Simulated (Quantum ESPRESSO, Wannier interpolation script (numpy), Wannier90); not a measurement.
# Strain and the Hall conductivities of Te2Pt, part 2 of 2

How sensitive is the Hall response of Te2Pt to the lattice?

Quantum ESPRESSO and Wannier90; PBE, plane waves, spinors with spin–orbit coupling; Wannier interpolation.

So far. Step 2 (Self-consistent run, Quantum ESPRESSO): The run, held to time reversal, converged; its Fermi energy lies at 14.51 eV on this program's zero. Step 7 (SCF on spinors, Quantum ESPRESSO): The run, held to time reversal, converged; its Fermi energy lies at 16.34 eV on this program's zero.

The database entry behind the starting cell differs from later determinations by our own check (about 0.4 % short, ideal inner coordinate), so it need not match the best structure at ambient conditions.

### Step 8. Wannier90

Level of this step: PBE plane-wave DFT on spinors with spin-orbit coupling, PseudoDojo norm-conserving fully relativistic potentials; Wannier functions (Wannier90).

Wannier90 is run for this member, with no localisation steps.

The input, w.win:

```
num_wann = 28
num_bands = 44
exclude_bands = 1-28
dis_win_max = 26.64
dis_froz_max = 19.34
dis_num_iter = 40
dis_conv_tol = 1e-7
dis_mix_ratio = 0.8
num_iter = 0
conv_tol = 1e-6
conv_window = 4
num_print_cycles = 50
guiding_centres = true
spinors = true
spn_formatted = true
write_u_matrices = true
begin projections
f=0.333333,0.666667,0.250000:s;p
f=0.666667,0.333333,0.750000:s;p
f=0.000000,0.000000,0.000000:s;d
end projections
begin unit_cell_cart
ang
 3.90008119 0.00000000 0.00000000
 -1.95004060 3.37756939 0.00000000
 0.00000000 0.00000000 5.05843449
end unit_cell_cart
begin atoms_frac
Te 0.33333333 0.66666667 0.25000000
Te 0.66666667 0.33333333 0.75000000
Pt 0.00000000 0.00000000 0.00000000
end atoms_frac
mp_grid = 4 4 3
begin kpoints
 0.0000000000 0.0000000000 0.0000000000
 0.0000000000 0.0000000000 0.3333333333
 0.0000000000 0.0000000000 0.6666666667
 ... (the rest of the uniform mesh)
end kpoints
```

Command:

```console
$ OMP_NUM_THREADS=1 mpirun -n 8 wannier90.x w > wannier90.out
```

The program printed:

```text
[excerpt: banners, tables of k-points and intermediate centres left out]
                                    SYSTEM
                                    ------
                              Lattice Vectors (Ang)
                    a_1     3.900081   0.000000   0.000000
                    a_2    -1.950041   3.377569   0.000000
                    a_3     0.000000   0.000000   5.058434
                   Unit Cell Volume:      66.63372  (Ang^3)
                        Reciprocal-Space Vectors (Ang^-1)
                    b_1     1.611040   0.930134  -0.000000
[...]
 All done: wannier90 exiting
```

This step gave:

```yaml
gauge_invariant_spread: 40.04 Å²
diagonal_spread: 3.027 Å²
off_diagonal_spread: 19.09 Å²
total_spread: 62.15 Å²
```

Interpolated by postw90 (geninterp) along a path through the zone, the model misses the run's bands near the Fermi energy by 98 meV r.m.s. (376 meV at most).

### Step 9. Interpolation on dense meshes

The same sums are made on Wannier90's model.

The input, berry.in:

```
seed = w
model = wannier90
reduce_mesh = true
fermi_energy = 16.33753
temperature = 300
threads = 8
electrons = 22
meshes = 28 28 21  60 60 45  88 88 66
outer_window = 0.92 26.64
frozen_window = 0.92 19.34
broadening = 0.2
```

Command:

```console
$ python berry.py berry.in
```

The program printed:

```text
Wannier interpolation of Berry-phase quantities

 bands 44, functions 28, k-points 48 (4 4 3), neighbours 8
 states in the outer window: 34 to 42; frozen: 26 to 28
 subspace: Omega_I = 40.0395 A^2 [...]; least singular value of the projections 1.09e-11; [...]; share on the trial orbitals 0.9521
 total spread 62.1519 A^2
   n      centre (A)                     spread (A^2)
   1    0.0000    2.2514    1.2421     1.7380
   2    0.0002    2.2520    1.2486     1.7190
   3    0.0000    2.2512    1.2047     2.7578
   4    0.0003    2.2521    1.2197     2.7652
   5    0.0001    2.2207    1.2540     2.7199
   6    0.0000    2.2208    1.2540     2.7202
[...]
sums are averaged over 24 operations of the point group (12 with time reversal)
 Fermi level of the model for 22 electrons at 300 K: 16.4294 eV (+92 meV from the typed one)
 model ready after 2 s

 anomalous Hall conductivity at the Fermi level (S/cm)
   mesh            T = 0: yz          zx          xy    |  T: yz          zx          xy       seconds   points summed
   28   28   21          0.0         0.0         0.0  |         0.0         0.0         0.0       3.2     16464
   60   60   45          0.0         0.0         0.0  |         0.0         0.0         0.0       3.3     16752
   88   88   66          0.0         0.0         0.0  |         0.0         0.0         0.0       9.2     49152
 mesh 28 28 21: spin Hall z:xy x:yz y:zx      70.3      54.3      61.9; orbital    -812.2    -525.6     733.6; Nernst   0.000   0.000   0.000
 mesh 60 60 45: spin Hall z:xy x:yz y:zx      84.7      64.1      56.1; orbital    -811.8    -517.4     727.1; Nernst   0.000   0.000   0.000
 mesh 88 88 66: spin Hall z:xy x:yz y:zx      83.6      63.6      56.3; orbital    -811.7    -511.8     728.5; Nernst   0.000   0.000   0.000
 largest part removed by the averaging on the shifted mesh 28 28 21 (noise of model and mesh): ahc 5, shc 22, ohc 36

 at the Fermi level, T = 300 K: states below 22.000, density of states 1.217 /eV a cell
[...]
plasma energies xx yy zz (eV):    5.166    5.166    4.940
[...]
spin Hall conductivity ((hbar/e) S/cm); rows current, columns field
   x       -10.0        0.0        0.0
             0.0       10.0       63.6
             0.0      -56.3        0.0
   y         0.0       10.0      -63.6
            10.0        0.0        0.0
            56.3        0.0        0.0
   z         0.0       83.6        0.0
           -83.6        0.0        0.0
             0.0        0.0        0.0
 orbital (atom-centred) Hall conductivity ((hbar/e) S/cm); rows current, columns field
   x       -21.6        0.0        0.0
             0.0       21.6     -511.8
             0.0     -728.5        0.0
   y         0.0       21.6      511.8
            21.6        0.0        0.0
           728.5        0.0        0.0
   z         0.0     -811.7        0.0
           811.7        0.0        0.0
             0.0        0.0        0.0
[...]
done after 18 s
```

It took 18 s on 8 threads; peak memory 0.24 GiB; 2.3 min of CPU time.

The model misses the run's bands near the Fermi energy by more than 50 meV r.m.s. or 400 meV, so its sums are not taken as properties.

Numbers from this step:

```yaml
least_singular_value_of_the_projections: 1.09e-11
miss_along_the_path_near_the_fermi_energy_r_m_s: 0.0975 eV
miss_along_the_path_near_the_fermi_energy_largest: 0.3756 eV
```

### Step 10. What came out

* comparison: none obtained

Fewer than two runs gave values that stand (unstrained: the model missed its limits, volume strain -0.080: the model missed its limits, volume strain -0.040: the model missed its limits, volume strain +0.020: the model missed its limits and volume strain +0.060: the model missed its limits), so the series gives no comparison.

[Logs and program files are shortened in this print: banners, set-up blocks, solver, clock and traceback lines can be left out without a mark of their own.]

[Logs are printed without paths, hosts, clocks, repeated set-up lines and the standing remarks that a program may print on its own settings, such as how far it seeks lower states.]

[Hosts, paths, dates, database ids (printed as entryN), source tags and the programs' standing remarks are cut or masked in the printed files.]

[Where a cell is said to come from a database of computed structures, the database is the Materials Project.]

[Lattice constants of own cells that a recipe calls measured were typed without a cited source.]

[This study's Quantum ESPRESSO runs used version 7.5.]
